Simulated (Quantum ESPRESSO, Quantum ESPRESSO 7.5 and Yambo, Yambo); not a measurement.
## Quasiparticle gap of WO3 (Pm-3m) in Yambo

How does a plane-wave GW calculation on WO3 (Pm-3m) run from the first input to the gap?

Method: PBEsol and many-body steps on it, plane waves, in Quantum ESPRESSO 7.5 and Yambo 5.3.0.

### Step 1. Set-up

It takes space group Pm-3m (No. 221, cubic). Conventional cell: a = 3.806 Å, b = 3.806 Å, c = 3.806 Å, α = 90.00°, β = 90.00°, γ = 90.00°. W has 6 O at 1.90 Å nearest. Nearest to O lie 2 W at 1.90 Å. Farther neighbours and most contacts between anions are not listed.

The cell and positions are those that the Materials Project relaxed with its own functionals (PBE, PBE+U or r2SCAN), kept fixed.

### Step 2. Ground state

This step: Quantum ESPRESSO 7.5; DFT, PBEsol with spin-orbit coupling, plane waves, norm-conserving pseudopotentials.

The ground-state density comes first.

pw.in reads:

```
&control
  calculation = 'scf'
  prefix = 'x'
  outdir = 'o'
  pseudo_dir = 'pseudo'
/
&system
  ibrav = 0
  nat = 4
  ntyp = 2
  ecutwfc = 72.0
  nbnd = 44
  force_symmorphic = .true.
  noncolin = .true.
  lspinorb = .true.
/
&electrons
  conv_thr = 1e-10
  electron_maxstep = 80
  mixing_beta = 0.5
/
ATOMIC_SPECIES
  W 183.84 W.upf
  O 15.999 O.upf
CELL_PARAMETERS angstrom
  3.8062047500 0.0000000000 0.0000000000
  0.0000000000 3.8062047500 0.0000000000
  0.0000000000 0.0000000000 3.8062047500
ATOMIC_POSITIONS crystal
  W 0.0000000000 0.0000000000 0.0000000000
  O 0.0000000000 0.0000000000 0.5000000000
  O 0.0000000000 0.5000000000 0.0000000000
  O 0.5000000000 0.0000000000 0.0000000000
K_POINTS automatic
  6 6 6 0 0 0
```

Started as:

```console
$ OMP_NUM_THREADS=1 mpirun -n 4 pw.x -nk 4 -in pw.in > pw.out
```

Log:

```text
Program PWSCF v.7.5 starts

     This program is part of the open-source Quantum ESPRESSO suite
     for quantum simulation of materials; please cite
         "P. Giannozzi et al., J. Phys.:Condens. Matter 21 395502 (2009);
         "P. Giannozzi et al., J. Phys.:Condens. Matter 29 465901 (2017);
         "P. Giannozzi et al., J. Chem. Phys. 152 154105 (2020);
     in publications or presentations arising from this work. More details at
     Message from routine setup:
     using ibrav=0 with symmetry is DISCOURAGED, use correct ibrav instead

     G-vector sticks info

     bravais-lattice index     =            0
     lattice parameter (alat)  =       7.1927  a.u.
     unit-cell volume          =     372.1115 (a.u.)^3
     number of atoms/cell      =            4
     number of atomic types    =            2
     number of electrons       =        32.00
     number of Kohn-Sham states=           44
     kinetic-energy cutoff     =      72.0000  Ry
     charge density cutoff     =     288.0000  Ry
     scf convergence threshold =      1.0E-10
     mixing beta               =       0.5000
     number of iterations used =            8  plain     mixing
     Exchange-correlation= PBESOL
                           (   1   4  10   8   0   0   0)
     Non magnetic calculation with spin-orbit

     celldm(1)=   7.192685  celldm(2)=   0.000000  celldm(3)=   0.000000
     celldm(4)=   0.000000  celldm(5)=   0.000000  celldm(6)=   0.000000

     crystal axes: (cart. coord. in units of alat)
               a(1) = (   1.000000   0.000000   0.000000 )
               a(2) = (   0.000000   1.000000   0.000000 )
               a(3) = (   0.000000   0.000000   1.000000 )

     reciprocal axes: (cart. coord. in units 2 pi/alat)
               b(1) = (  1.000000  0.000000  0.000000 )
               b(2) = (  0.000000  1.000000  0.000000 )
               b(3) = (  0.000000  0.000000  1.000000 )
     Pseudo is Norm-conserving + core correction, Zval = 14.0
     Generated using ONCVPSP code by D. R. Hamann
     Using radial grid of 1396 points, 14 beta functions with:
     Pseudo is Norm-conserving + core correction, Zval =  6.0
     Generated using ONCVPSP code by D. R. Hamann
     Using radial grid of  936 points,  8 beta functions with:
     W                14.00   183.84000     W ( 1.00)
     O                 6.00    15.99900     O ( 1.00)

     48 Sym. Ops., with inversion, found

   Cartesian axes

     site n.     atom                  positions (alat units)
         1        W      tau(   1) = (   0.0000000   0.0000000   0.0000000  )
         2        O      tau(   2) = (   0.0000000   0.0000000   0.5000000  )
         3        O      tau(   3) = (   0.0000000   0.5000000   0.0000000  )
         4        O      tau(   4) = (   0.5000000   0.0000000   0.0000000  )

     number of k points=    20
                       cart. coord. in units 2pi/alat
        k(    1) = (   0.0000000   0.0000000   0.0000000), wk =   0.0046296
        k(    2) = (   0.0000000   0.0000000   0.1666667), wk =   0.0277778
        k(    3) = (   0.0000000   0.0000000   0.3333333), wk =   0.0277778
        k(    4) = (   0.0000000   0.0000000  -0.5000000), wk =   0.0138889
        k(    5) = (   0.0000000   0.1666667   0.1666667), wk =   0.0555556
        k(    6) = (   0.0000000   0.1666667   0.3333333), wk =   0.1111111
        k(    7) = (   0.0000000   0.1666667  -0.5000000), wk =   0.0555556
        k(    8) = (   0.0000000   0.3333333   0.3333333), wk =   0.0555556
        k(    9) = (   0.0000000   0.3333333  -0.5000000), wk =   0.0555556
        k(   10) = (   0.0000000  -0.5000000  -0.5000000), wk =   0.0138889
     [... 8 further rows ...]
        k(   19) = (   0.3333333  -0.5000000  -0.5000000), wk =   0.0277778
        k(   20) = (  -0.5000000  -0.5000000  -0.5000000), wk =   0.0046296

     Dense  grid:    30839 G-vectors     FFT dimensions: (  40,  40,  40)

     Initial potential from superposition of free atoms

     starting charge      31.9995, renormalised to      32.0000
     Starting wfcs are   44 randomized atomic wfcs

     per-process dynamical memory:    72.3 Mb

     Self-consistent Calculation

     iteration #  1     ecut=    72.00 Ry     beta= 0.50

     total energy              =    -250.31206010 Ry
     estimated scf accuracy    <       1.74915212 Ry

     iteration #  2     ecut=    72.00 Ry     beta= 0.50

     total energy              =    -250.61707183 Ry
     estimated scf accuracy    <       1.94634192 Ry

     iteration #  3     ecut=    72.00 Ry     beta= 0.50

     total energy              =    -251.00635071 Ry
     estimated scf accuracy    <       0.05261046 Ry

     iteration #  4     ecut=    72.00 Ry     beta= 0.50

     total energy              =    -251.00749329 Ry
     estimated scf accuracy    <       0.01345164 Ry

     iteration #  5     ecut=    72.00 Ry     beta= 0.50

     total energy              =    -251.01089074 Ry
     estimated scf accuracy    <       0.00279892 Ry

     iteration #  6     ecut=    72.00 Ry     beta= 0.50

     total energy              =    -251.01098310 Ry
     estimated scf accuracy    <       0.00028451 Ry

     iteration #  7     ecut=    72.00 Ry     beta= 0.50

     total energy              =    -251.01108890 Ry
     estimated scf accuracy    <       0.00022319 Ry

     iteration #  8     ecut=    72.00 Ry     beta= 0.50

     total energy              =    -251.01111244 Ry
     estimated scf accuracy    <       0.00000763 Ry

     iteration #  9     ecut=    72.00 Ry     beta= 0.50

     total energy              =    -251.01111486 Ry
     estimated scf accuracy    <       0.00000104 Ry

     iteration # 10     ecut=    72.00 Ry     beta= 0.50

     total energy              =    -251.01111503 Ry
     estimated scf accuracy    <       0.00000002 Ry

     iteration # 11     ecut=    72.00 Ry     beta= 0.50

     total energy              =    -251.01111504 Ry
     estimated scf accuracy    <          1.8E-09 Ry

     iteration # 12     ecut=    72.00 Ry     beta= 0.50

     total energy              =    -251.01111504 Ry
     estimated scf accuracy    <          2.8E-10 Ry

     iteration # 13     ecut=    72.00 Ry     beta= 0.50

     End of self-consistent calculation

          k = 0.0000 0.0000 0.0000 (  3887 PWs)   bands (ev):

   -68.6188 -68.6188 -40.0508 -40.0508 -30.2812 -30.2812 -30.2812 -30.2812
   -12.3825 -12.3825 -11.5734 -11.5734 -11.5734 -11.5734   2.1410   2.1410
     3.1027   3.1027   3.1027   3.1027   4.7491   4.7491   4.7491   4.7491
     4.7652   4.7652   4.7783   4.7783   4.9451   4.9451   4.9451   4.9451
     6.3403   6.3403   6.3403   6.3403   6.8816   6.8816  11.6377  11.6377
    11.6377  11.6377  12.7098  12.7098

          k = 0.0000 0.0000 0.1667 (  3831 PWs)   bands (ev):

   -68.6187 -68.6187 -40.0528 -40.0528 -30.3004 -30.3004 -30.2799 -30.2799
   -12.2614 -12.2614 -11.5679 -11.5679 -11.3632 -11.3632   1.6589   1.6589
     2.6749   2.6749   3.0093   3.0093   3.9175   3.9175   4.0986   4.0986
     4.1890   4.1890   4.6789   4.6789   4.8059   4.8059   4.8947   4.8947
     6.4986   6.4986   7.5471   7.5471   7.8783   7.8783  11.6440  11.6440
    12.7644  12.7644  13.3222  13.3222

          k = 0.0000 0.0000 0.3333 (  3824 PWs)   bands (ev):

   -68.6184 -68.6184 -40.0568 -40.0568 -30.3384 -30.3384 -30.2774 -30.2774
   -12.1256 -12.1256 -11.5568 -11.5568 -10.7363 -10.7363  -0.1464  -0.1464
     2.4116   2.4116   2.6427   2.6427   3.0961   3.0961   3.6059   3.6059
     3.6677   3.6677   4.5308   4.5308   4.8139   4.8139   4.9005   4.9005
     6.5476   6.5476   9.1556   9.1556   9.4588   9.4588  11.6619  11.6619
    13.8692  13.8692  14.9449  14.9449

          k = 0.0000 0.0000-0.5000 (  3868 PWs)   bands (ev):

     [... further k-points ...]

     highest occupied, lowest unoccupied level (ev):     5.9371    6.3403

!    total energy              =    -251.01111504 Ry
     estimated scf accuracy    <          3.3E-11 Ry

     The total energy is the sum of the following terms:
     one-electron contribution =    -122.86460418 Ry
     hartree contribution      =      73.48306053 Ry
     xc contribution           =     -57.49521393 Ry
     ewald contribution        =    -144.13435746 Ry

     convergence has been achieved in  13 iterations

     XML data file, charge density, pseudopotentials, collected wavefunctions

=------------------------------------------------------------------------------=
   JOB DONE.
=------------------------------------------------------------------------------=
```

It took 39 s on 4 MPI ranks of Arm Neoverse V1, shared host; peak memory 0.55 GiB.

Numbers from this step:

```
total energy               : -3415.1802 eV
gap                        : 0.4032 eV
k of the valence top       : -0.5, -0.5, -0.5
k of the conduction bottom : 0, 0, 0
least direct gap           : 1.395 eV
```

The gap is indirect, with the least direct gap 0.99 eV higher.

### Step 3. Bands along the symmetry lines

Levels along a band path, at the cheap level, show where the edges lie and whether the meshes to come will hold them.

pw.in reads:

```
&control
  calculation = 'bands'
  prefix = 'x'
  outdir = 'o'
  pseudo_dir = 'pseudo'
/
&system
  ibrav = 0
  nat = 4
  ntyp = 2
  ecutwfc = 72.0
  nbnd = 44
  force_symmorphic = .true.
  noncolin = .true.
  lspinorb = .true.
/
&electrons
  conv_thr = 1e-9
  electron_maxstep = 80
  diago_full_acc = .true.
  diago_thr_init = 5e-6
/
ATOMIC_SPECIES
  W 183.84 W.upf
  O 15.999 O.upf
CELL_PARAMETERS angstrom
  3.8062047500 0.0000000000 0.0000000000
  0.0000000000 3.8062047500 0.0000000000
  0.0000000000 0.0000000000 3.8062047500
ATOMIC_POSITIONS crystal
  W 0.0000000000 0.0000000000 0.0000000000
  O 0.0000000000 0.0000000000 0.5000000000
  O 0.0000000000 0.5000000000 0.0000000000
  O 0.5000000000 0.0000000000 0.0000000000
K_POINTS crystal
  50
  0.00000000 0.00000000 0.00000000 1
  0.00000000 0.06250000 0.00000000 1
  0.00000000 0.12500000 0.00000000 1
  0.00000000 0.18750000 0.00000000 1
  0.00000000 0.25000000 0.00000000 1
  0.00000000 0.31250000 0.00000000 1
  0.00000000 0.37500000 0.00000000 1
  0.00000000 0.43750000 0.00000000 1
  0.00000000 0.50000000 0.00000000 1
  0.06250000 0.50000000 0.00000000 1
  0.12500000 0.50000000 0.00000000 1
  0.18750000 0.50000000 0.00000000 1
  0.25000000 0.50000000 0.00000000 1
  0.31250000 0.50000000 0.00000000 1
  0.37500000 0.50000000 0.00000000 1
  0.43750000 0.50000000 0.00000000 1
  0.50000000 0.50000000 0.00000000 1
  0.43750000 0.43750000 0.00000000 1
  0.37500000 0.37500000 0.00000000 1
  0.31250000 0.31250000 0.00000000 1
  0.25000000 0.25000000 0.00000000 1
  0.18750000 0.18750000 0.00000000 1
  0.12500000 0.12500000 0.00000000 1
  0.06250000 0.06250000 0.00000000 1
  0.00000000 0.00000000 0.00000000 1
  0.06250000 0.06250000 0.06250000 1
  0.12500000 0.12500000 0.12500000 1
  0.18750000 0.18750000 0.18750000 1
  0.25000000 0.25000000 0.25000000 1
  0.31250000 0.31250000 0.31250000 1
  0.37500000 0.37500000 0.37500000 1
  0.43750000 0.43750000 0.43750000 1
  0.50000000 0.50000000 0.50000000 1
  0.43750000 0.50000000 0.43750000 1
  0.37500000 0.50000000 0.37500000 1
  0.31250000 0.50000000 0.31250000 1
  0.25000000 0.50000000 0.25000000 1
  0.18750000 0.50000000 0.18750000 1
  0.12500000 0.50000000 0.12500000 1
  0.06250000 0.50000000 0.06250000 1
  0.00000000 0.50000000 0.00000000 1
  0.50000000 0.50000000 0.50000000 1
  0.50000000 0.50000000 0.43750000 1
  0.50000000 0.50000000 0.37500000 1
  0.50000000 0.50000000 0.31250000 1
  0.50000000 0.50000000 0.25000000 1
  0.50000000 0.50000000 0.18750000 1
  0.50000000 0.50000000 0.12500000 1
  0.50000000 0.50000000 0.06250000 1
  0.50000000 0.50000000 0.00000000 1
```

Log:

```text
[banner, memory and clock lines left out]
Program PWSCF v.7.5 starts

     Atomic positions and unit cell read from directory:
     o/x.save/

     Message from routine setup:
     using ibrav=0 with symmetry is DISCOURAGED, use correct ibrav instead

     G-vector sticks info

     bravais-lattice index     =            0
     lattice parameter (alat)  =       7.1927  a.u.
     unit-cell volume          =     372.1115 (a.u.)^3
     number of atoms/cell      =            4
     number of atomic types    =            2
     number of electrons       =        32.00
     number of Kohn-Sham states=           44
     kinetic-energy cutoff     =      72.0000  Ry
     charge density cutoff     =     288.0000  Ry
     Exchange-correlation= PBESOL
                           (   1   4  10   8   0   0   0)
     Non magnetic calculation with spin-orbit

     celldm(1)=   7.192685  celldm(2)=   0.000000  celldm(3)=   0.000000
     celldm(4)=   0.000000  celldm(5)=   0.000000  celldm(6)=   0.000000

     crystal axes: (cart. coord. in units of alat)
               a(1) = (   1.000000   0.000000   0.000000 )
               a(2) = (   0.000000   1.000000   0.000000 )
               a(3) = (   0.000000   0.000000   1.000000 )

     reciprocal axes: (cart. coord. in units 2 pi/alat)
               b(1) = (  1.000000  0.000000  0.000000 )
               b(2) = (  0.000000  1.000000  0.000000 )
               b(3) = (  0.000000  0.000000  1.000000 )
     Pseudo is Norm-conserving + core correction, Zval = 14.0
     Generated using ONCVPSP code by D. R. Hamann
     Using radial grid of 1396 points, 14 beta functions with:
     Pseudo is Norm-conserving + core correction, Zval =  6.0
     Generated using ONCVPSP code by D. R. Hamann
     Using radial grid of  936 points,  8 beta functions with:
     W                14.00   183.84000     W ( 1.00)
     O                 6.00    15.99900     O ( 1.00)

     48 Sym. Ops., with inversion, found

   Cartesian axes

     site n.     atom                  positions (alat units)
         1        W      tau(   1) = (   0.0000000   0.0000000   0.0000000  )
         2        O      tau(   2) = (   0.0000000   0.0000000   0.5000000  )
         3        O      tau(   3) = (   0.0000000   0.5000000   0.0000000  )
         4        O      tau(   4) = (   0.5000000   0.0000000   0.0000000  )

     number of k points=    50
                       cart. coord. in units 2pi/alat
        k(    1) = (   0.0000000   0.0000000   0.0000000), wk =   0.0200000
        k(    2) = (   0.0000000   0.0625000   0.0000000), wk =   0.0200000
        k(    3) = (   0.0000000   0.1250000   0.0000000), wk =   0.0200000
[...]
[... 38 further rows ...]
        k(   49) = (   0.5000000   0.5000000   0.0625000), wk =   0.0200000
        k(   50) = (   0.5000000   0.5000000   0.0000000), wk =   0.0200000

     Dense  grid:    30839 G-vectors     FFT dimensions: (  40,  40,  40)

     The potential is recalculated from file :
     o/x.save/charge-density

     Starting wfcs are   44 randomized atomic wfcs

     Band Structure Calculation

     End of band structure calculation

          k = 0.0000 0.0000 0.0000 (  3887 PWs)   bands (ev):

   -68.6189 -68.6189 -40.0509 -40.0509 -30.2812 -30.2812 -30.2812 -30.2812
   -12.3825 -12.3825 -11.5734 -11.5734 -11.5734 -11.5734   2.1410   2.1410
     3.1028   3.1028   3.1028   3.1028   4.7491   4.7491   4.7491   4.7491
[...]
11.6376  11.6376  12.7098  12.7098

          k = 0.0000 0.0625 0.0000 (  3847 PWs)   bands (ev):

[...]
11.8614  11.8614  12.7823  12.7823

          k = 0.0000 0.1250 0.0000 (  3835 PWs)   bands (ev):

[...]
12.3951  12.3951  13.0225  13.0225

[...]
k = 0.5000 0.5000 0.0625 (  3848 PWs)   bands (ev):

[...]
16.6021  16.6022  18.5372  18.5373

          k = 0.5000 0.5000 0.0000 (  3836 PWs)   bands (ev):

[...]
3.6300   3.6300   4.0171   4.0171   4.0468   4.0468   5.9189   5.9189
     9.8896   9.8896  10.1754  10.1754  11.4878  11.4878  13.1173  13.1173
    16.6852  16.6852  18.5371  18.5372

     XML data file, pseudopotentials, collected wavefunctions
```

Run time: 25 s. Hardware: 4 MPI ranks; peak memory 0.37 GiB.

Numbers from this step:

| Property | Result |
| --- | --- |
| gap | 0.4032 eV |
| k of the valence top | 0.5, 0.5, 0.5 |
| k of the conduction bottom | 0, 0, 0 |
| least direct gap | 1.395 eV |

The gap is 0.403 eV, as in the run before at this level.

The electronic bands at the labelled points (eV, zero at the top of the highest filled band):

| point | band 29 | band 30 | band 31 | band 32 | band 33 | band 34 | band 35 | band 36 |
| --- | --- | --- | --- | --- | --- | --- | --- | --- |
| Γ | -0.99 | -0.99 | -0.99 | -0.99 | 0.40 | 0.40 | 0.40 | 0.40 |
| halfway | -1.13 | -1.13 | -1.04 | -1.04 | 0.59 | 0.59 | 2.46 | 2.46 |
| X | -1.12 | -1.12 | -1.03 | -1.03 | 0.63 | 0.63 | 3.95 | 3.95 |
| halfway | -1.67 | -1.67 | -0.59 | -0.59 | 2.60 | 2.60 | 4.07 | 4.07 |
| M | -1.89 | -1.89 | -0.02 | -0.02 | 3.95 | 3.95 | 4.24 | 4.24 |
| halfway | -1.68 | -1.68 | -0.75 | -0.75 | 2.44 | 2.44 | 2.73 | 2.73 |
| Γ | -0.99 | -0.99 | -0.99 | -0.99 | 0.40 | 0.40 | 0.40 | 0.40 |
| halfway | -0.90 | -0.90 | -0.63 | -0.63 | 3.19 | 3.19 | 3.45 | 3.45 |
| R | 0.00 | 0.00 | 0.00 | 0.00 | 5.34 | 5.34 | 5.34 | 5.34 |
| halfway | -0.79 | -0.79 | -0.47 | -0.47 | 3.46 | 3.46 | 4.47 | 4.47 |
| X | -1.12 | -1.12 | -1.03 | -1.03 | 0.63 | 0.63 | 3.95 | 3.95 |
| jump to R | 0.00 | 0.00 | 0.00 | 0.00 | 5.34 | 5.34 | 5.34 | 5.34 |
| halfway | -0.61 | -0.61 | -0.01 | -0.01 | 4.49 | 4.49 | 4.76 | 4.76 |
| M | -1.89 | -1.89 | -0.02 | -0.02 | 3.95 | 3.95 | 4.24 | 4.24 |

(Part 1 of 3 ends here.)

[Paths, hosts, dates, memory and timing lines, banners, echoed tables and standing remarks are left out of the program output.]

[Logs are printed without paths, hosts, clocks, repeated set-up lines and the standing remarks that a program may print on its own settings, such as how far it seeks lower states.]

[Runs of the session that timed out or met a known fault of the program may be left out.]

[Hosts, paths, dates, database ids (printed as entryN), source tags and the programs' standing remarks are cut or masked in the printed files.]
